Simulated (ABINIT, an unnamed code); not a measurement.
# Converging GW for KI (Pm-3m) in ABINIT, part 2 of 2

What does each rung of G0W0 on KI (Pm-3m) buy?

ABINIT 10.8.3.22 (patched build); LDA and many-body steps on it, plane waves. Known limits of the many-body steps: not at the basis limit; no spin-orbit coupling; coarse k mesh.

So far. Step 3 (Screening, 2×2×2 mesh, 24 bands, screening to 62.6 eV): Local fields lower ε∞ by 17 %. On a Γ-centred mesh this coarse the value itself is usually too large, while a short band sum pulls it down. Step 4 (24 bands, 62.6 eV): The gap on the mesh goes from 2.98 eV to 4.82 eV, a correction of +1.83 eV.

## 6. 60 bands, 114.3 eV

This step: G0W0 on LDA, plane waves, norm-conserving pseudopotentials.

Input file run.abi:

```
acell 3*1.0 Angstrom
rprim 
  4.291196660000 0.000000000000 0.000000000000
  0.000000000000 4.291196660000 0.000000000000
  0.000000000000 0.000000000000 4.291196660000
ntypat 2
znucl 19 53
natom 2
typat 1 2
xred 
  0.000000000000 0.000000000000 0.000000000000
  0.500000000000 0.500000000000 0.500000000000
pp_dirpath "pseudos"
pseudos "K.upf, I.upf"
ecut 32
ngkpt 2 2 2
nshiftk 1
shiftk 0 0 0
kptopt 1
chksymbreak 0
istwfk *1
occopt 1
irdwfk 1
optdriver 4
nband 60
gwcalctyp 0
ecutsigx 32
symsigma 1
nkptgw 2
kptgw 
  0.5000000000 0.5000000000 0.0000000000
  0.0000000000 0.0000000000 0.0000000000
bdgw 
  6 10
  6 11
ecuteps 4.2
irdscr 1
ppmodel 1
indata_prefix "in"
outdata_prefix "out"
tmpdata_prefix "tmp"
```

Launch:

```bash
$ abinit run.abi > log
```

Numbers of over 12 decimals in the logs are rounded to 6 here.

Output:

```text
.Version 10.8.3.22 of ABINIT. v10.8.2 released Aug 2026.

 Symmetries : space group Pm -3 m (#221); Bravais cP (primitive cubic)
[... echo of the input left out ...]
== DATASET  1 ==================================================================
-   mpi_nproc: 1, omp_nthreads: -1 (-1 if OMP is not activated)

--- !DatasetInfo
iteration_state: {dtset: 1, }
dimensions: {natom: 2, nkpt: 4, mband: 60, nsppol: 1, nspinor: 1, nspden: 1, mpw: 4636, }
cutoff_energies: {ecut:  32.0, pawecutdg:  -1.0, }
electrons: {nelect:   1.60000000E+01, charge:   0.00000000E+00, occopt:   1.00000000E+00, tsmear:   1.00000000E-02, }

 SIGMA: Calculation of the GW corrections

 Based on a program developped by R.W. Godby, V. Olevano, G. Onida, and L. Reining.
 Incorporated in ABINIT by V. Olevano, G.-M. Rignanese, and M. Torrent.
.Using double precision arithmetic ; gwpc =  8

[... cell and pseudopotentials left out ...]
--------------------------------------------------------------------------------

 ==== K-mesh for the wavefunctions ====
 Number of points in the irreducible wedge :     4
[... list of points left out ...]
 Together with 48 symmetry operations and time-reversal symmetry
 yields     8 points in the full Brillouin Zone.

 ==== Q-mesh for screening function ====
 Number of points in the irreducible wedge :     4
[... list of points left out ...]
 Together with 48 symmetry operations and time-reversal symmetry
 yields     8 points in the full Brillouin Zone.

 vcoul_init : cutoff-mode = AUXILIARY_FUNCTION
 q-points for optical limit:   1
     1)      0.000010    0.000020    0.000030
 setmesh: FFT mesh size selected  =    45x   45x   45
          total number of points  =        91125

 Number of electrons calculated from density =   16.0000; Expected =   16.0000
[...]
number of omega for Sigma on real axis              0
 max omega for Sigma on real axis  [eV]           0.00
 zcut for avoiding poles [eV]                     0.10

 EPSILON^-1 parameters (SCR file):
 dimension of the eps^-1 matrix on file            203
 dimension of the eps^-1 matrix used               203
 number of plane-waves for wavefunctions          4625
 number of bands                                    60
 number of q-points in IBZ                           4
 number of frequencies                               2
 number of real frequencies                          1
 number of imag frequencies                          1

 matrix elements of self-energy operator (all in [eV])

 Perturbative Calculation

--- !SelfEnergy_ee
iteration_state: {dtset: 1, }
kpoint     : [   0.500,    0.500,    0.000, ]
spin       : 1
KS_gap     :    3.663
QP_gap     :    5.549
Delta_QP_KS:    1.886
data: !SigmaeeData |
     Band     E0 <VxcDFT>   SigX SigC(E0)      Z dSigC/dE  Sig(E)    E-E0       E
        6  -0.429 -10.326 -13.514   1.953   0.840  -0.191 -11.363  -1.037  -1.465
        7  -0.429 -10.326 -13.514   1.953   0.840  -0.191 -11.363  -1.037  -1.465
        8   1.313 -11.349 -14.380   2.001   0.804  -0.243 -12.177  -0.828   0.485
[...]
--- !SelfEnergy_ee
iteration_state: {dtset: 1, }
kpoint     : [   0.000,    0.000,    0.000, ]
spin       : 1
KS_gap     :    3.352
QP_gap     :    5.313
Delta_QP_KS:    1.961
data: !SigmaeeData |
     Band     E0 <VxcDFT>   SigX SigC(E0)      Z dSigC/dE  Sig(E)    E-E0       E
[...]
10   5.876  -7.801  -3.166  -3.111   0.833  -0.201  -6.532   1.269   7.145
       11   5.876  -7.801  -3.166  -3.111   0.833  -0.201  -6.532   1.269   7.145

== END DATASET(S) ==============================================================
================================================================================

 -outvars: echo values of variables after computation  --------
           etotal      0.0000000000E+00
            nband          60
             nkpt           4
          spgroup         221
 [... the other variables as echoed above ...]

 Calculation completed.
```

This step gave:

- G0W0 gap on the points computed: 4.904 eV
- starting gap on the mesh: 2.984 eV
- k of the valence top: 0.5, 0.5, 0
- k of the conduction bottom: 0, 0, 0
- Z at the valence top: 0.804
- Z at the conduction bottom: 0.834
- least direct G0W0 gap on the computed points: 5.314 eV

Against G0W0 in ABINIT (2×2×2 mesh, 24 bands, screening to 62.6 eV, Godby-Needs plasmon pole), the gap moves by +0.087 eV.

## 7. Screening, 2×2×2 mesh, 136 bands, screening to 176.9 eV

This step: RPA screening on LDA, plane waves, norm-conserving pseudopotentials.

run.abi: that of step 6 with these lines changed.

```diff
@@ -23,17 +23,8 @@
 irdwfk 1
-optdriver 4
-nband 60
-gwcalctyp 0
-ecutsigx 32
-symsigma 1
-nkptgw 2
-kptgw 
-  0.5000000000 0.5000000000 0.0000000000
-  0.0000000000 0.0000000000 0.0000000000
-bdgw 
-  6 10
-  6 11
-ecuteps 4.2
-irdscr 1
-ppmodel 1
+optdriver 3
+nband 136
+ecuteps 6.5
+inclvkb 2
+awtr 1
+symchi 1
 indata_prefix "in"
```

Launch:

```bash
$ abinit run.abi > log
```

Output:

```text
.Version 10.8.3.22 of ABINIT. v10.8.2 released Aug 2026.

 Symmetries : space group Pm -3 m (#221); Bravais cP (primitive cubic)
[... echo of the input left out ...]
== DATASET  1 ==================================================================
-   mpi_nproc: 1, omp_nthreads: -1 (-1 if OMP is not activated)

--- !DatasetInfo
iteration_state: {dtset: 1, }
dimensions: {natom: 2, nkpt: 4, mband: 136, nsppol: 1, nspinor: 1, nspden: 1, mpw: 4636, }
cutoff_energies: {ecut:  32.0, pawecutdg:  -1.0, }
[...]
--------------------------------------------------------------------------------
[... chi0 elements left out ...]
 For q-point:  0.000010 0.000020 0.000030
  dielectric constant =   4.5429
  dielectric constant without local fields =   5.4744

  Average fulfillment of the sum rule on Im[epsilon] for q-point    1 :     81.70  [%]
[... wings left out ...]
  q-point number  2        q = ( 0.500000, 0.000000, 0.000000) [r.l.u.]
--------------------------------------------------------------------------------
[... chi0 elements left out ...]
  Average fulfillment of the sum rule on Im[epsilon] for q-point    2 :     86.55  [%]

 [... 2 further q-points ...]
```

This step gave:

- ε∞ with local fields, on this mesh, along the program's q direction: 4.543
- the same without local fields: 5.474
- plasma frequency: 16.71 eV
- plane waves in the screening matrix: 437

## 8. 136 bands, 176.9 eV

This step: G0W0 on LDA, plane waves, norm-conserving pseudopotentials.

run.abi: that of step 7 with these lines changed.

```diff
@@ -23,8 +23,17 @@
 irdwfk 1
-optdriver 3
+optdriver 4
 nband 136
+gwcalctyp 0
+ecutsigx 32
+symsigma 1
+nkptgw 2
+kptgw 
+  0.5000000000 0.5000000000 0.0000000000
+  0.0000000000 0.0000000000 0.0000000000
+bdgw 
+  6 10
+  6 11
 ecuteps 6.5
-inclvkb 2
-awtr 1
-symchi 1
+irdscr 1
+ppmodel 1
 indata_prefix "in"
```

Launch:

```bash
$ abinit run.abi > log
```

Output:

```text
.Version 10.8.3.22 of ABINIT. v10.8.2 released Aug 2026.

 Symmetries : space group Pm -3 m (#221); Bravais cP (primitive cubic)
[... echo of the input left out ...]
== DATASET  1 ==================================================================
-   mpi_nproc: 1, omp_nthreads: -1 (-1 if OMP is not activated)

--- !DatasetInfo
iteration_state: {dtset: 1, }
dimensions: {natom: 2, nkpt: 4, mband: 136, nsppol: 1, nspinor: 1, nspden: 1, mpw: 4636, }
cutoff_energies: {ecut:  32.0, pawecutdg:  -1.0, }
[...]
Band     E0 <VxcDFT>   SigX SigC(E0)      Z dSigC/dE  Sig(E)    E-E0       E
[...]
10   5.876  -7.801  -3.166  -3.310   0.831  -0.204  -6.701   1.100   6.976
       11   5.876  -7.801  -3.166  -3.310   0.831  -0.204  -6.701   1.100   6.976

== END DATASET(S) ==============================================================
================================================================================

 -outvars: echo values of variables after computation  --------
           etotal      0.0000000000E+00
            nband         136
             nkpt           4
          spgroup         221
 [... the other variables as echoed above ...]

 Calculation completed.
```

Numbers from this step:

- G0W0 gap on the points computed: 5.064 eV
- starting gap on the mesh: 2.984 eV
- k of the valence top: 0.5, 0.5, 0
- k of the conduction bottom: 0, 0, 0
- least direct G0W0 gap on the computed points: 5.455 eV

Against G0W0 in ABINIT (2×2×2 mesh, 60 bands, screening to 114.3 eV, Godby-Needs plasmon pole), the gap moves by +0.160 eV.

## 9. Side by side

| run | mesh | bands | screening cutoff (eV) | DFT gap (eV) | gap on the mesh (eV) | direct (eV) | ε∞ used |
| --- | --- | --- | --- | --- | --- | --- | --- |
| 24 bands, 62.6 eV | 2×2×2 | 24 | 62.6 | 2.984 | 4.817 | 5.257 | 4.53 |
| 60 bands, 114.3 eV | 2×2×2 | 60 | 114.3 | 2.984 | 4.904 | 5.314 | 4.54 |
| 136 bands, 176.9 eV | 2×2×2 | 136 | 176.9 | 2.984 | 5.064 | 5.455 | 4.54 |

## 10. Results

```
24 bands, 62.6 eV   : 4.817 eV
60 bands, 114.3 eV  : 4.904 eV
136 bands, 176.9 eV : 5.064 eV
known limits        : not at the basis limit; no spin-orbit coupling; coarse k mesh
```

What this shows: From the first rung to the last the gap moves by +0.25 eV. The steps are not yet shrinking, so no limit is drawn. In the G0W0 runs levels were corrected at 2 k points alone, so a gap called «on the mesh» is the least over those, and an edge elsewhere would be missed. The 2×2×2 mesh is coarse for this cell, which bears on the long-range parts of exchange and screening. The many-body steps are scalar-relativistic: spin-orbit coupling is not in them.

[Paths, hosts, dates, memory and timing lines, banners, echoed tables and standing remarks are left out of the program output.]

[Logs are printed without paths, hosts, clocks, repeated set-up lines and the standing remarks that a program may print on its own settings, such as how far it seeks lower states.]

[Runs of the session that timed out or met a known fault of the program may be left out.]

[Hosts, paths, dates, database ids (printed as entryN), source tags and the programs' standing remarks are cut or masked in the printed files.]

[G0W0 gaps are taken among the corrected bands and points alone; a level outside them can change the order at an edge.]

[Where the unnamed code stands beside ABINIT at settings called matched, ABINIT's density can come from a denser mesh and the files from another edition; pairs whose starting gaps differed by over 0.03 eV were left out, so agreement reads better than it is.]
